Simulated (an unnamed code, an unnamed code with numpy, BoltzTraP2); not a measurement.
# RbLuSe2: hole mobility, acoustic against temperature, fitted and tested on a withheld row

System: RbLuSe2, 1 Rb, 1 Lu and 2 Se in the cell, space group R-3m. Cell as run: a = 8.194, b = 8.194, c = 8.194 Å, angles 28.9, 28.9, 28.9°, 4 atoms. From the study “RbLuSe2: polar coupling, polarons and model mobilities”.

Method: DFT PBEsol, scalar-relativistic, plane waves, PAW (unnamed code). Settings shared by all rows: cutoff 420 eV. The relaxation-time mobilities include in-scattering, computed again from the inputs after a first pass without it. The continuum model cannot tell whether a carrier traps itself on a few atoms, as holes do in many halides and oxides. Two models stand side by side: the polaron model dresses the carrier and counts polar modes alone, while the relaxation-time model keeps the bare mass and adds acoustic and impurity scattering, so their mobilities need not agree. Hellwarth's formula also reads low where kT is well under the phonon energy, by about 3kT/2ħω. These are closed-form models on parabolic, isotropic bands, good for trends.

Models at n = N_ionised = 1e16 cm^-3; no intervalley or optical deformation scattering.

Results; the value marked ? is withheld:

| temperature (K) | hole mobility, acoustic (cm²/Vs) |
| --- | --- |
| 100 | 10100 |
| 150 | 5520 |
| 200 | 3580 |
| 300 | 1950 |
| 400 | 1270 |
| 500 | 907 |
| 700 | ? |

Fit the rows given and predict the hole mobility, acoustic at temperature = 700 K.

**Law.** Phonon-limited mobilities often follow a power of the temperature over a limited range, a straight line of ln μ against ln T. Only rows from 200 K up are used. In symbols, ln μ = c0 + c1 ln T, with hole mobility, acoustic in cm²/Vs.

**Fit.** Least squares on 4 rows: the means are 5.80205 for ln T and 7.4289 for ln μ; the sums about the means are Sxx = 0.469506 and Sxy = -0.703071. So c1 = Sxy/Sxx = -1.4975 and c0 = 7.4289 − c1 × 5.80205 = 16.117.

| temperature (K) | ln T | ln μ | computed | fit | computed − fit |
| --- | --- | --- | --- | --- | --- |
| 200 | 5.2983 | 8.1831 | 3580 | 3578.8 | 1.2 |
| 300 | 5.7038 | 7.5756 | 1950 | 1950.0 | 0.0 |
| 400 | 5.9915 | 7.1468 | 1270 | 1267.4 | 2.6 |
| 500 | 6.2146 | 6.8101 | 907 | 907.4 | -0.4 |

The exponent is c1 = -1.5, so μ goes as T^-1.5 over this range. This recovers the T^(−3/2) law that the deformation-potential formula has built in.

**Prediction.** At temperature = 700 K, ln T = 6.5511, the fit gives ln μ = 6.3067, so the law predicts 548.2 cm²/Vs. The computed value is 547 cm²/Vs, 1.2 below the prediction. The row lies beyond the fitted rows, so this is an extrapolation.

Wall times in the study that this comes from, which may hold more runs than are used here (PBEsol, RbLuSe2, 4 atoms), all on 2 threads of Intel Xeon 6975P-C (Granite Rapids), shared host:

| program | run | k-mesh | cutoff | dense mesh | runs | wall time |
| --- | --- | --- | --- | --- | --- | --- |
| unnamed code | SCF | 6×6×6 | 420 eV | – | 1 | 2.7 s |
| unnamed code | cell relaxation | 9×9×9 | 420 eV | – | 2 | 23 to 34 s each |
| unnamed code | SCF, dense-mesh levels and bands, from a saved state | 9×9×9 | 420 eV | 18×18×18 | 1 | 40 s |
| unnamed code | SCF and states at listed k-points, from a saved state | 9×9×9 | 420 eV | – | 1 | 14 s |
| BoltzTraP2 | BoltzTraP2 interpolation and integration | – | – | 18×18×18 | 2 | 5.3 to 6.2 s each |
| unnamed code | relaxation of atoms and states at listed k-points | 6×6×6 | 420 eV | – | 6 | 12 to 26 s each |
| unnamed code | DFPT phonons | 9×9×9 | 420 eV | – | 1 | 13 min |
| unnamed code | SCF | 9×9×9 | 1360.6 eV | – | 1 | 37 s |
| unnamed code | SCF, dense-mesh levels and bands, from a saved state | 9×9×9 | 1360.6 eV | 18×18×18 | 1 | 2.8 min |
| unnamed code | SCF and states at listed k-points, from a saved state | 9×9×9 | 1360.6 eV | – | 1 | 82 s |

[Hosts, paths, dates, database ids (printed as entryN), source tags and the programs' standing remarks are cut or masked in the printed files.]
